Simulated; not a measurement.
## Li_i (8-fold void) in LiF (Fm-3m), charge −1

Wanted: the geometry of Li_i (8-fold void) at charge −1 in LiF (Fm-3m), and the states that it brings. We take a cell of 54 host atoms with 1 Li put in.

Program: an electronic-structure code. Level of theory: plane-wave PAW DFT, PBEsol; relaxation and single points of a defect supercell at fixed charge in a uniform background. Results are calculated unless marked as measured.

## (1) The starting structure

The cell holds 55 atoms: 28 Li and 27 F. Cell: a = 8.499 Å, b = 8.499 Å, c = 8.499 Å, α = 60.0°, β = 60.0°, γ = 60.0°. It derives from LiF (space group Fm-3m). Nearest the centre at fractional (0.083, 0.750, 0.750): Li55 at 0.00 Å, Li17 at 1.73 Å, F54 at 1.73 Å, F16 at 1.73 Å, F12 at 1.73 Å, Li5 at 1.73 Å, Li13 at 1.73 Å, Li35 at 1.73 Å. The cell carries charge −1.

Structure file:

```xyz
55
Lattice="0.0000 6.0099 6.0099 6.0099 0.0000 6.0099 6.0099 6.0099 0.0000" Properties=species:S:1:pos:R:3 pbc="T T T"
Li    0.0000    0.0000    0.0000
F     2.0033    2.0033    2.0033
Li    2.0033    2.0033    0.0000
F     4.0066    4.0066    2.0033
Li    4.0066    4.0066    0.0000
F     6.0099    6.0099    2.0033
Li    2.0033    0.0000    2.0033
F     4.0066    2.0033    4.0066
Li    4.0066    2.0033    2.0033
F     6.0099    4.0066    4.0066
Li    6.0099    4.0066    2.0033
F     8.0132    6.0099    4.0066
Li    4.0066    0.0000    4.0066
F     6.0099    2.0033    6.0099
Li    6.0099    2.0033    4.0066
F     8.0132    4.0066    6.0099
Li    8.0132    4.0066    4.0066
F    10.0165    6.0099    6.0099
Li    0.0000    2.0033    2.0033
F     2.0033    4.0066    4.0066
Li    2.0033    4.0066    2.0033
F     4.0066    6.0099    4.0066
Li    4.0066    6.0099    2.0033
F     6.0099    8.0132    4.0066
Li    2.0033    2.0033    4.0066
F     4.0066    4.0066    6.0099
Li    4.0066    4.0066    4.0066
F     6.0099    6.0099    6.0099
Li    6.0099    6.0099    4.0066
F     8.0132    8.0132    6.0099
Li    4.0066    2.0033    6.0099
F     6.0099    4.0066    8.0132
Li    6.0099    4.0066    6.0099
F     8.0132    6.0099    8.0132
Li    8.0132    6.0099    6.0099
F    10.0165    8.0132    8.0132
Li    0.0000    4.0066    4.0066
F     2.0033    6.0099    6.0099
Li    2.0033    6.0099    4.0066
F     4.0066    8.0132    6.0099
Li    4.0066    8.0132    4.0066
F     6.0099   10.0165    6.0099
Li    2.0033    4.0066    6.0099
F     4.0066    6.0099    8.0132
Li    4.0066    6.0099    6.0099
F     6.0099    8.0132    8.0132
Li    6.0099    8.0132    6.0099
F     8.0132   10.0165    8.0132
Li    4.0066    4.0066    8.0132
F     6.0099    6.0099   10.0165
Li    6.0099    6.0099    8.0132
F     8.0132    8.0132   10.0165
Li    8.0132    8.0132    8.0132
F    10.0165   10.0165   10.0165
Li    9.0148    5.0082    5.0082
```

The host's dielectric constants go in as inputs: 2.09 for the electrons alone, 9.46 with the ions, from a response run on this crystal (DFPT, PBEsol) at that run's own cell.

The cell's shortest repeat is 8.5 Å.

## (2) Geometry, PBEsol

Each atom starts 0.05 Å or so off its site in a random direction: a symmetric start keeps its symmetry, and would miss off-centre moves and Jahn–Teller distortions. Forces are taken at one point at (¼, ¼, ¼). The cell holds 1 electron more than the neutral one, with a uniform background that keeps it neutral on the whole.

qm1.relax/input.yaml reads:

```yaml
crystal:
  lattice:
    - [0.0, 2.00329385, 2.00329385]
    - [2.00329385, 0.0, 2.00329385]
    - [2.00329385, 2.00329385, 0.0]
  atoms:
    - { symbol: Li, position: [0.0, 0.0, 0.0] }
    - { symbol: F, position: [0.5, 0.5, 0.5] }
  supercell: [3, 3, 3]
  defects: [{ interstitial: { symbol: Li, position: [0.083333, 0.75, 0.75] } }]
total_charge: -1
basis:
  ecutwfc: 420
  xc_grid: 2
hamiltonian:
  xc: pbesol
  pseudopotentials: { kind: paw, paw: { folder: soft_1 }, xc_functional: pbe }
kpoints:
  mp_grid: { grid: [1, 1, 1], shift: [0.25, 0.25, 0.25] }
scf:
  occupations: { method: fixed }
  max_iter: 100
output:
  forces: true
  charged_corrections: { epsilon: 2.09, static_epsilon: 9.46 }
relax:
  f_tol: 0.02
  max_steps: 80
  random_displacement: { amplitude: 0.05, seed: 2152 }
checkpoint:
  write: "../qm1.relax.run"
  compress: false
  write_wavefunctions: true
  write_every: 100000
```

Run with:

```bash
$ dft run input.yaml --threads 4 --pin off --max-ram 7536MiB --backend cpu --events-out ev --progress --plain --runs-dir out
```

Numbers of over 12 decimals in the logs are rounded to 6 here.

Log:

```text
[... repeated set-up lines and file paths are left out, and long positions are rounded to six places ...]
Engine: dft, x86_64-unknown-linux-gnu
Pseudopotentials: kind: paw
Pseudopotential: Li, paw, valence charge 3, recommended cutoff 420 eV (normal), soft_1/Li.paw
Pseudopotential: F, paw, valence charge 7, recommended cutoff 420 eV (normal), soft_1/F.paw
Functional definition: PBEsol
  exchange = pbesol_x
  correlation = pbesol_c
Crystal: 55 atoms, lattice volume = 434.138 Å³
Basis set: ecut = 420 eV, 8441 PW (Γ), exchange–correlation on 120×120×120 points (8 copies of the dense FFT grid, shifted against one another)
Bands: 192, of which v1, the nominal top of the filled ones, is band 137 counted from 1 (136 counted from 0)
Symmetry: 1 space group operations
k-points: 1
Non-local potential: Li, projectors of the file, l = 0: 3, l = 1: 2, l = 2: 1
Non-local potential: F, projectors of the file, l = 0: 2, l = 1: 2, l = 2: 1
PAW form: soft (Blöchl's): semilocal exchange-correlation on the pseudo side does not see the compensation charge
PAW frozen core: F, regenerated for the run's functional, and the local potential with it (the file was generated under x = pbe(κ = 0.804, μ = 0.219515), c = pbe(β = 0.066725))
PAW one-centre angular grid: Li, 110 points (default); XC on 64 Gauss nodes
PAW one-centre angular grid: F, 110 points (default); XC on 64 Gauss nodes
Initial density: superposition of atomic densities (chi_scale 0.1, normalization cell, long waves kept (reshape's long-wave potential 0.25 eV rms))
Initial wavefunctions: pseudopotential atomic-orbital guess
Functional: x = pbesol(κ = 0.804, μ = 0.123457), c = pbesol(β = 0.046)
SCF iter   1: F=—  HF=-27363.625202 eV  |F-HF|=—  |Δ(HF+E_count)|=         —  Δρ=7.44e-2  dr2=1.81e1  ethr=3.10e-3  ⟨swp⟩=5.0  Hψ=720  notcnv=0  defer=50
preconditioner: auto → Resta (q_TF=auto, 2.527 Å⁻¹)  ε∞=3.4  [insulator: Δε(μ)=0.721 eV  Ē_g=14.856 eV  n_scr=112 (ndim 8)  ℏωp=22.8 eV  f_vac=0.000  ε∞_Penn≈3.4]
SCF iter   2: F=—  HF=-27361.830030 eV  |F-HF|=—  |Δ(HF+E_count)|=    1.80e0  Δρ=3.51e-2  dr2=3.05e0  ethr=3.10e-3  ⟨swp⟩=2.0  Hψ=290  notcnv=0  defer=47
SCF iter   3: F=—  HF=-27362.247400 eV  |F-HF|=—  |Δ(HF+E_count)|=   4.17e-1  Δρ=1.49e-2  dr2=6.74e-1  ethr=1.11e-3  ⟨swp⟩=2.0  Hψ=204  notcnv=0  defer=51
SCF iter   4: F=—  HF=-27362.282120 eV  |F-HF|=—  |Δ(HF+E_count)|=   3.47e-2  Δρ=2.26e-3  dr2=1.51e-2  ethr=2.46e-4  ⟨swp⟩=3.0  Hψ=232  notcnv=0  defer=53
SCF iter   5: F=—  HF=-27362.290981 eV  |F-HF|=—  |Δ(HF+E_count)|=   8.86e-3  Δρ=1.31e-3  dr2=4.20e-3  ethr=5.52e-6  ⟨swp⟩=2.0  Hψ=255  notcnv=0  defer=53
SCF iter   6: F=—  HF=-27362.291573 eV  |F-HF|=—  |Δ(HF+E_count)|=   5.92e-4  Δρ=3.51e-4  dr2=2.49e-4  ethr=1.53e-6  ⟨swp⟩=2.0  Hψ=302  notcnv=0  defer=53
SCF iter   7: F=—  HF=-27362.291729 eV  |F-HF|=—  |Δ(HF+E_count)|=   1.56e-4  Δρ=5.66e-5  dr2=7.72e-6  ethr=9.09e-8  ⟨swp⟩=2.0  Hψ=253  notcnv=0  defer=53
SCF iter   8: F=-27362.291741 eV  HF=-27362.291742 eV  |F-HF|=8.57e-7  |Δ(HF+E_count)|=   1.31e-5  Δρ=2.25e-5  dr2=1.28e-6  ethr=2.82e-9  ⟨swp⟩=3.0  Hψ=470  notcnv=0
SCF 1 converged in 8 iterations: F = -27362.291741 eV  dr2 = 1.28e-6
  greatest PAW one-centre occupation: 1.001 electrons in one spin orbital (limit 2), on the Li atom at site 54 (counted from 0), in its partial waves of l = 0
relax step   1: F+E_penalty+E_count = -27362.29174145 eV  Δ(F+E_penalty+E_count) = +0.000e0 eV  max|allowed force component| = 1.910e0 eV/Å  Δτ_max = 0.0000 Å  (8 SCF iters, dr2 threshold 1.00e-5 eV, accepted)
[... the SCF cycles and remarks between the steps are left out from here to the last step ...]
relax step   2: F+E_penalty+E_count = -27363.30006474 eV  Δ(F+E_penalty+E_count) = -1.008e0 eV  max|allowed force component| = 1.433e0 eV/Å  Δτ_max = 0.0850 Å  (5 SCF iters, dr2 threshold 1.00e-4 eV, accepted)
relax step   3: F+E_penalty+E_count = -27364.51913501 eV  Δ(F+E_penalty+E_count) = -1.219e0 eV  max|allowed force component| = 4.656e-1 eV/Å  Δτ_max = 0.2000 Å  (6 SCF iters, dr2 threshold 1.00e-4 eV, accepted)
relax step   4: F+E_penalty+E_count = -27364.71711662 eV  Δ(F+E_penalty+E_count) = -1.980e-1 eV  max|allowed force component| = 2.117e-2 eV/Å  Δτ_max = 0.1449 Å  (5 SCF iters, dr2 threshold 2.29e-5 eV, accepted)
relax step   5: F+E_penalty+E_count = -27364.71712386 eV  Δ(F+E_penalty+E_count) = -7.246e-6 eV  max|allowed force component| = 2.109e-2 eV/Å  Δτ_max = 0.0000 Å  (4 SCF iters, accepted)
relax step   6: F+E_penalty+E_count = -27364.72024909 eV  Δ(F+E_penalty+E_count) = -3.125e-3 eV  max|allowed force component| = 4.529e-2 eV/Å  Δτ_max = 0.0339 Å  (7 SCF iters, accepted)
relax step   7: F+E_penalty+E_count = -27364.78451969 eV  Δ(F+E_penalty+E_count) = -6.427e-2 eV  max|allowed force component| = 2.762e-1 eV/Å  Δτ_max = 0.1928 Å  (8 SCF iters, dr2 threshold 2.03e-6 eV, accepted)
relax step   8: F+E_penalty+E_count = -27364.94869866 eV  Δ(F+E_penalty+E_count) = -1.642e-1 eV  max|allowed force component| = 4.881e-1 eV/Å  Δτ_max = 0.1969 Å  (6 SCF iters, dr2 threshold 7.63e-5 eV, accepted)
relax step   9: F+E_penalty+E_count = -27364.98966002 eV  Δ(F+E_penalty+E_count) = -4.096e-2 eV  max|allowed force component| = 8.129e-1 eV/Å  Δτ_max = 0.1978 Å  (7 SCF iters, dr2 threshold 1.00e-4 eV, accepted)
relax step  10: F+E_penalty+E_count = -27365.15717212 eV  Δ(F+E_penalty+E_count) = -1.675e-1 eV  max|allowed force component| = 4.052e-1 eV/Å  Δτ_max = 0.1146 Å  (6 SCF iters, dr2 threshold 1.00e-4 eV, accepted)
relax step  11: F+E_penalty+E_count = -27365.22012605 eV  Δ(F+E_penalty+E_count) = -6.295e-2 eV  max|allowed force component| = 2.096e-1 eV/Å  Δτ_max = 0.2000 Å  (5 SCF iters, dr2 threshold 4.08e-5 eV, accepted)
relax step  12: F+E_penalty+E_count = -27365.23964715 eV  Δ(F+E_penalty+E_count) = -1.952e-2 eV  max|allowed force component| = 9.909e-2 eV/Å  Δτ_max = 0.0233 Å  (5 SCF iters, dr2 threshold 1.09e-5 eV, accepted)
relax step  13: F+E_penalty+E_count = -27365.32131856 eV  Δ(F+E_penalty+E_count) = -8.167e-2 eV  max|allowed force component| = 1.700e-1 eV/Å  Δτ_max = 0.2000 Å  (8 SCF iters, dr2 threshold 2.20e-6 eV, accepted)
relax step  14: F+E_penalty+E_count = -27365.28238812 eV  Δ(F+E_penalty+E_count) = +3.893e-2 eV  max|allowed force component| = 3.689e-1 eV/Å  Δτ_max = 0.1948 Å  (7 SCF iters, dr2 threshold 6.46e-6 eV, rejected (line search))
relax step  15: F+E_penalty+E_count = -27365.37722236 eV  Δ(F+E_penalty+E_count) = -5.590e-2 eV  max|allowed force component| = 6.672e-2 eV/Å  Δτ_max = 0.0974 Å  (8 SCF iters, accepted)
relax step  16: F+E_penalty+E_count = -27365.40244504 eV  Δ(F+E_penalty+E_count) = -2.522e-2 eV  max|allowed force component| = 3.053e-2 eV/Å  Δτ_max = 0.1000 Å  (7 SCF iters, dr2 threshold 6.86e-7 eV, accepted)
SCF iter   1: F=—  HF=-27365.409806 eV  |F-HF|=—  |Δ(HF+E_count)|=         —  Δρ=2.32e-3  dr2=4.02e-2  ethr=1.61e-4  ⟨swp⟩=5.0  Hψ=333  notcnv=0  defer=50
SCF iter   2: F=—  HF=-27365.404137 eV  |F-HF|=—  |Δ(HF+E_count)|=   5.67e-3  Δρ=1.10e-3  dr2=3.46e-3  ethr=1.47e-5  ⟨swp⟩=2.0  Hψ=204  notcnv=0  defer=52
SCF iter   3: F=—  HF=-27365.404132 eV  |F-HF|=—  |Δ(HF+E_count)|=   5.64e-6  Δρ=4.02e-4  dr2=4.06e-4  ethr=1.26e-6  ⟨swp⟩=2.0  Hψ=235  notcnv=0  defer=51
SCF iter   4: F=—  HF=-27365.404155 eV  |F-HF|=—  |Δ(HF+E_count)|=   2.31e-5  Δρ=1.33e-4  dr2=5.23e-5  ethr=1.48e-7  ⟨swp⟩=2.0  Hψ=233  notcnv=0  defer=47
SCF iter   5: F=—  HF=-27365.404676 eV  |F-HF|=—  |Δ(HF+E_count)|=   5.22e-4  Δρ=2.36e-5  dr2=1.66e-6  ethr=1.91e-8  ⟨swp⟩=2.0  Hψ=195  notcnv=0  defer=47
SCF iter   6: F=—  HF=-27365.404677 eV  |F-HF|=—  |Δ(HF+E_count)|=   5.54e-7  Δρ=1.56e-5  dr2=6.06e-7  ethr=6.07e-10  ⟨swp⟩=2.0  Hψ=268  notcnv=0  defer=47
SCF iter   7: F=-27365.404677 eV  HF=-27365.404677 eV  |F-HF|=6.59e-9  |Δ(HF+E_count)|=   1.14e-7  Δρ=2.94e-6  dr2=2.13e-8  ethr=3.65e-11  ⟨swp⟩=2.0  Hψ=586  notcnv=0
SCF 17 converged in 7 iterations: F = -27365.404677 eV  dr2 = 2.13e-8
relax step  17: F+E_penalty+E_count = -27365.40467679 eV  Δ(F+E_penalty+E_count) = -2.232e-3 eV  max|allowed force component| = 7.432e-3 eV/Å  Δτ_max = 0.0293 Å  (7 SCF iters, accepted)
NSCF: frozen V_eff on 1 k-points
the band table was solved once a step of the walk had ended and its energy, with any forces and stress, was formed, with the checks that follow a solve (912 applications of the Hamiltonian). They found nothing against the state; [...]
SCF converged after 7 iterations
Free energy (F): -27365.404677 eV
Harris-Foulkes:  -27365.404677 eV  (|F-HF|=6.59e-9)
Internal energy: -27365.404677 eV  (E = F + TS)
E sigma→0 (E₀):  -27365.404677 eV
Fermi energy:    9.373877 eV
--- Per-component energies (eV) ---
  E_band       = -3182.405172
  E_kinetic    = 5874.407735
  E_local      = -17800.761249  (includes V_loc(G=0)·N_el)
  E_nonlocal   = 1826.713267
  E_hartree    = 6187.289590
  E_xc         = -2339.709598
  E_vxc        = -3023.310227  (∫ρ·V_xc dr)
  E_paw        = -5991.100616  (= ΣΔE_a)
  E_vpaw       = -2434.059513  (= ΣTr[D̂ρ^β])
  E_aug_tail   = 0.026494  (compensation charges beyond the density's cutoff)
  E_ewald      = -15123.416251
  E_core_change = 1.145952  (= ΣΔE_core)
  E_smearing   = -0.000000  (= −TS)
  E_closure    = 0.000000  (closes the sum)
  E_deformation_potential = -16.159297  (in the stress; not in F)
  Σ components = -27365.404677   (vs F -27365.404677, Δ=0.00e0)
--- Forces (eV/Å), atoms counted from 1 ---
  atom   1  Li    -0.00366696    -0.00054684    -0.00066907
  atom   2  F     -0.00049713     0.00004812     0.00019042
  [... 2 atoms left out ...]
  atom   5  Li     0.00006237    -0.00293493     0.00121586
  [... 6 atoms left out ...]
  atom  12  F      0.00234562     0.00106264     0.00224696
  atom  13  Li    -0.00006199     0.00120065    -0.00283336
  [... 2 atoms left out ...]
  atom  16  F      0.00181999     0.00289971     0.00200623
  atom  17  Li     0.00061159     0.00063166     0.00118718
  atom  18  F     -0.00188109    -0.00055609    -0.00087240
  [... 16 atoms left out ...]
  atom  35  Li    -0.00139589    -0.00204765    -0.00156558
  [... 12 atoms left out ...]
  atom  48  F     -0.00510682    -0.00198316    -0.00456890
  [... 5 atoms left out ...]
  atom  54  F      0.00743372     0.00501560     0.00524071
  atom  55  Li     0.00019179    -0.00097732    -0.00139896
  max |Σ_I F_I| component: 7.38e-5 eV/Å
--- Charged-cell corrections in eV (Makov–Payne, q = -1.000 e, ε = 9.460) ---
  F (periodic)     = -27365.404677  (uncorrected; the corrections below are reported, never added to it)
  E_corr1          = +0.290309  (monopole, q²α_M/2εL)
  F Makov-Payne    = -27365.114367  (F + E_corr1; no measured alignment; for a localised charge, not one spread in a band: unchecked)
  no potential alignment in this run, which stands beside a crystal: run the host's input off dft write-host-input, and read the two finished runs by dft place-levels (neither reads a slab, a wire or a sheet, whose cell leaves a vacuum)
--- Band table (eV) ---
  k-point 0: bands = ["-39.1793", "-39.1688", "-39.1545", "-39.1541", [... 184 left out ...] "18.8601", "18.8617", "19.0087", "19.0097"]
--- Relaxed structure (17 steps of the walk, 16 accepted, 0 SCFs on fresh bases) ---
  F+E_penalty+E_count = -27365.40467679 eV   max|allowed force component| = 7.432e-3 eV/Å
  atoms:
    - { symbol: Li, position: [0.002091, 0.002914, 0.002762] }
    - { symbol: F, position: [0.169856, 0.167682, 0.167532] }
    [... 2 atoms left out ...]
    - { symbol: Li, position: [-0.001433, 0.022780, 0.664271] }
    [... 6 atoms left out ...]
    - { symbol: F, position: [0.192165, 0.506321, 0.858232] }
    - { symbol: Li, position: [-0.001432, 0.664414, 0.022632] }
    [... 2 atoms left out ...]
    - { symbol: F, position: [0.192107, 0.858412, 0.506154] }
    - { symbol: Li, position: [-0.049064, 0.616349, 0.616229] }
    - { symbol: F, position: [0.172090, 0.838232, 0.838063] }
    [... 16 atoms left out ...]
    - { symbol: Li, position: [0.357255, 0.664168, 0.664041] }
    [... 12 atoms left out ...]
    - { symbol: F, position: [0.811685, 0.478089, 0.829426] }
    [... 5 atoms left out ...]
    - { symbol: F, position: [0.840120, 0.857786, 0.857636] }
    - { symbol: Li, position: [0.053770, 0.719059, 0.718903] }
```

It took 56 s on 4 threads of Intel Xeon Platinum 8375C at 2.90GHz (Ice Lake), shared host; peak memory 0.86 GiB; 3.1 min of CPU time.

The steps of the relaxation:

```tsv
step	energy less that of the first step (eV)	largest force component (eV/Å)
1	0.0000	1.9100
2	-1.0083	1.4326
3	-2.2274	0.4656
4	-2.4254	0.0212
5	-2.4254	0.0211
6	-2.4285	0.0453
7	-2.4928	0.2762
8	-2.6570	0.4881
9	-2.6979	0.8129
10	-2.8654	0.4052
11	-2.9284	0.2096
12	-2.9479	0.0991
13	-3.0296	0.1700
14	-2.9906	0.3689
15	-3.0855	0.0667
16	-3.1107	0.0305
17	-3.1129	0.0074
```

Relaxation step 14 was tried and not accepted.

The atoms that moved most (Å, from the sites as typed, ahead of the random displacement, the mean shift of all atoms taken out):

```tsv
atom	dx	dy	dz	length
Li17	-0.601	-0.599	-0.599	1.038
Li55	-0.368	-0.365	-0.365	0.634
F12	0.193	0.302	0.190	0.406
F16	0.193	0.189	0.302	0.405
F54	0.298	0.186	0.186	0.398
F10	-0.267	-0.156	-0.156	0.347
F48	-0.150	-0.154	-0.263	0.340
F52	-0.150	-0.263	-0.154	0.340
```

The largest force component ends at 0.0074 eV/Å, within the tolerance of 0.02 eV/Å. The energy fell by 3.11 eV, counted from the randomly displaced start.

Neighbours of Li55 at the end:

```tsv
atom	distance (Å)
F16	1.783
F12	1.783
F54	1.785
Li17	2.139
Li35	2.214
Li5	2.215
Li13	2.215
F18	2.475
```

(Part 1 of 2 ends here.)

[Logs are printed without paths, hosts, clocks, repeated set-up lines and the standing remarks that a program may print on its own settings, such as how far it seeks lower states.]

[Hosts, paths, dates, database ids (printed as entryN), source tags and the programs' standing remarks are cut or masked in the printed files.]

[A defect's name tells the site on which it was built; relaxed atoms can leave that site.]

[For some hosts the program warned that the k-mesh of the response run may be too coarse for force constants and the static dielectric constant; such warnings are not shown here.]
